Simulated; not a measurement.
# V_C (site 1) in SiC (P6_3mc), charge +2, part 2 of 2

How does the lattice of SiC (P6_3mc) respond to V_C (site 1) at charge +2, and which states lie at the filling edge? The model is a cell of 108 host atoms with 1 C taken out.

Plane-wave PAW DFT, r2SCAN; relaxation and single points of a defect supercell at fixed charge in a uniform background.

So far: Set-up; Relaxing the atoms, r2SCAN.

### Step 3. Levels and charges at this geometry

Level of this step: plane-wave PAW DFT, r2SCAN; single point of a charged defect supercell on the structure relaxed with r2SCAN; PAW set soft_1.

Defect states can disperse in a cell of this size, so the energy is taken again at a 2×2×2 shifted mesh, on the relaxed structure. This run also reports how far each state near the gap is spread.

The sampling is now a 2×2×2 shifted mesh.

Contents of qp2.point/input.yaml:

```yaml
crystal:
  checkpoint: "../qp2.relax.run"
  host: checkpoint
total_charge: 2
basis:
  ecutwfc: 500
  xc_grid: 2
hamiltonian:
  xc: r2scan
  pseudopotentials: { kind: paw, paw: { folder: soft_1 } }
kpoints:
  mp_grid: { grid: [2, 2, 2], shift: [0.5, 0.5, 0.5] }
scf:
  occupations: { method: fermi_dirac, width: 0.01 }
  max_iter: 80
output:
  forces: true
  eigenvalues: true
  charged_corrections:
    epsilon: [7.09, 7.09, 7.35]
    static_epsilon: [10.43, 10.43, 10.95]
    defect_position: [0.555556, 0.444444, 0.541528]
  eigenstates: { localisation: true }
  populations: true
checkpoint:
  read: "../qp2.relax.run"
  write: "../qp2.point.run"
  compress: false
  write_wavefunctions: false
  write_every: 100000
```

Started as:

```sh
dft run input.yaml --threads 4 --pin off --max-ram 15073MiB --backend cpu --events-out ev --progress --plain --runs-dir out
```

Numbers of over 12 decimals in the logs are rounded to 6 here.

The log of the run:

```text
[...]
crystal.checkpoint: the structure is that of <dir>, a `relax` run, at its step 6: its result, under r2scan at a charge of 2 e; 107 atoms read, 0 with a starting moment; crystal.structure_sha256 for this input is
[...]
Crystal: 107 atoms, lattice volume = 1219.587 Å³
Basis set: ecut = 500 eV, 30975 PW (Γ), exchange–correlation on 144×144×240 points (8 copies of the dense FFT grid, shifted against one another)
Bands: 320, of which v1, the nominal top of the filled ones, is band 213 counted from 1 (212 counted from 0)
Symmetry: 1 space group operations
[...]
k-points: 4 of 8 (time reversal used)
[...]
SCF iter   7: F=-47889.335101 eV  HF=-47889.335101 eV  |F-HF|=7.42e-10  |Δ(HF+E_count)|=   5.74e-8  Δρ=9.75e-7  dr2=1.46e-8  dr2_τ=5.85e-10  ethr=2.35e-11  ⟨swp⟩=8.0  Hψ=5132  notcnv=0
SCF 1 converged in 7 iterations: F = -47889.335101 eV  dr2 = 1.46e-8
[...]
SCF converged after 7 iterations
Free energy (F): -47889.335101 eV
[...]
Internal energy: -47889.335101 eV  (E = F + TS)
E sigma→0 (E₀):  -47889.335101 eV
Fermi energy:    9.069191 eV
[...]
--- Forces (eV/Å), atoms counted from 1 ---
  atom   1  Si     0.03499540    -0.02284929     0.03205619
  atom   2  Si    -0.04161124     0.03863468     0.01202647
  [... 20 atoms left out ...]
  atom  23  C     -0.10353394    -0.04275377    -0.03801282
  [... 23 atoms left out ...]
  atom  47  C     -0.00520059     0.06756884    -0.00681154
  [... 3 atoms left out ...]
  atom  51  Si     0.00046417     0.00319081     0.11931708
  [... 1 atom left out ...]
  atom  53  Si     0.01115557     0.04330036     0.01309562
  [... 3 atoms left out ...]
  atom  57  C      0.00014203    -0.00515663    -0.04213095
  [... 12 atoms left out ...]
  atom  70  C     -0.01409974     0.09511719    -0.03278749
  [... 17 atoms left out ...]
  atom  88  Si     0.11034405    -0.06507255    -0.02758087
  [... 5 atoms left out ...]
  atom  94  C     -0.06664693    -0.03864013    -0.01284669
  [... 5 atoms left out ...]
  atom 100  Si    -0.02873875    -0.01485067     0.00513513
  [... 5 atoms left out ...]
  atom 106  C      0.04282337    -0.11377455     0.06185945
  [... 1 atom left out ...]
  max |Σ_I F_I| component: 8.68e-2 eV/Å
[...]
F Makov-Payne    = n/a  (the rows are of the electrons' constant alone; dft place-levels tells what screens the charge)
[...]
--- Band table (eV) ---
[...]
[... further k-points left out ...]
--- Löwdin populations: 107 sites ---
  site symbol       q [e]
     0     Si      2.9761
     1     Si      2.9745
  [... 20 atoms left out ...]
    22      C      4.8881
  [... 23 atoms left out ...]
    46      C      4.8866
  [... 3 atoms left out ...]
    50     Si      3.0984
  [... 1 atom left out ...]
    52     Si      3.1319
  [... 3 atoms left out ...]
    56      C      4.8911
  [... 12 atoms left out ...]
    69      C      4.8881
  [... 17 atoms left out ...]
    87     Si      3.1737
  [... 5 atoms left out ...]
    93      C      4.8865
  [... 5 atoms left out ...]
    99     Si      3.1349
  [... 5 atoms left out ...]
   105      C      4.8950
  [... 1 atom left out ...]
  spilling = 0.009716 (of n_electrons = 426.000000)
```

Run time: 2.7 min. Hardware: 4 threads of Arm Neoverse V2, shared host; peak memory 8.5 GiB.

The column dr2 measures how far the density is from self-consistency, as an energy; F and HF (Harris–Foulkes) agree once it is small.

Under r2SCAN at a 2×2×2 shifted mesh the largest force component on this structure is 0.18 eV/Å, so it isn't at rest in these settings.

States next to the filling edge at the first k-point, on the run's own zero (eigenstates.tsv). The participation number counts the atoms that a state is spread over, of 107; bands count from 0.

| spin | band | energy (eV) | occupation | participation | largest share on | share |
| --- | --- | --- | --- | --- | --- | --- |
| both | 207 | 7.577 | 2.00 | 62.9 | C48 | 0.04 |
| both | 208 | 7.682 | 2.00 | 66.4 | C10 | 0.04 |
| both | 209 | 7.756 | 2.00 | 67.6 | C95 | 0.03 |
| both | 210 | 7.808 | 2.00 | 68.1 | Si53 | 0.03 |
| both | 211 | 7.872 | 2.00 | 63.8 | Si88 | 0.04 |
| both | 212 | 7.987 | 2.00 | 62.8 | C24 | 0.03 |
| both | 213 | 9.900 | 0.00 | 9.4 | Si53 | 0.22 |
| both | 214 | 10.373 | 0.00 | 13.4 | Si51 | 0.20 |
| both | 215 | 10.409 | 0.00 | 12.0 | Si88 | 0.22 |
| both | 216 | 11.117 | 0.00 | 78.1 | Si51 | 0.03 |
| both | 217 | 11.183 | 0.00 | 96.0 | Si88 | 0.03 |

Under r2SCAN at the first k-point of a 2×2×2 shifted mesh, the highest filled state is spread over 63 of 107 atoms, and the lowest empty one, 1.91 eV above it, is spread over 9 of 107 atoms.

Löwdin populations of the atoms near the centre, and their excess over far atoms of the same element, which can also hold differences between inequivalent host sites (the log counts sites from 0):

| atom | distance from the centre (Å) | electrons | excess |
| --- | --- | --- | --- |
| Si88 | 2.08 | 3.174 | 0.189 |
| Si100 | 2.13 | 3.135 | 0.150 |
| Si53 | 2.13 | 3.132 | 0.147 |
| Si51 | 2.17 | 3.098 | 0.113 |
| C70 | 3.16 | 4.888 | -0.025 |
| C23 | 3.17 | 4.888 | -0.025 |
| C94 | 3.17 | 4.887 | -0.027 |
| C47 | 3.17 | 4.887 | -0.027 |

From the caveats of place-levels on the r2SCAN run of this state at a 2×2×2 shifted mesh, each cut to its opening words:

- charge +2: it parts from the run at its places by a charge that spreads by about 1.7 Å along one vector (1.4 Å or more is wide), by its potential at epsilon [7.09, 7.09, [...]

### Step 4. Summary of results

| Quantity | Value |
| --- | --- |
| charge | +2 |
| total moment | none, the run has no spin polarisation |
| energy gained in the first finished relaxation of this state as set up | 4.03 eV, from the randomly displaced start |
| largest displacement from the ideal sites | 0.22 Å |
| atoms nearest to the centre | Si 2.08, Si 2.13, Si 2.13, Si 2.17, C 3.16, C 3.17, C 3.17, C 3.17, C 3.17, C 3.17, C 3.18, C 3.18, C 3.18, C 3.18 Å |
| highest filled state at the first k-point | spread over 63 of 107 atoms |
| lowest empty state at the first k-point | 1.91 eV above it, spread over 9 of 107 atoms |

What this shows: At charge +2 the cell relaxes by 4.03 eV from its start (a figure that depends in part on that start) in its first finished relaxation; after the last one (r2SCAN) atoms stand up to 0.22 Å from the ideal sites; at the first k-point the highest filled state is spread over 63 of 107 atoms and the lowest empty one lies 1.91 eV above it. place-levels (r2SCAN) holds charge +2 at 0 μB, and puts (+2/+1) at 1.32 eV above the valence top, with a gap of 2.36 eV. The energy fell by 4.028 eV from the randomly displaced start; against the sites as typed, Si51 ends farthest off, by 0.22 Å, once the mean shift is taken out. Against a neutral run at the same places, place-levels reads the difference in charge as wide (1.69 Å where it is widest against the cell, wide from 1.43 Å); the carrier so read can be that of either run. What this leaves open: r2SCAN makes the gap too small and tends to spread out bound carriers; force components of up to 0.18 eV/Å remain in a run at the final settings.

[Logs are printed without paths, hosts, clocks, repeated set-up lines and the standing remarks that a program may print on its own settings, such as how far it seeks lower states.]

[Hosts, paths, dates, database ids (printed as entryN), source tags and the programs' standing remarks are cut or masked in the printed files.]

[A defect's name tells the site on which it was built; relaxed atoms can leave that site.]

[For some hosts the program warned that the k-mesh of the response run may be too coarse for force constants and the static dielectric constant; such warnings are not shown here.]
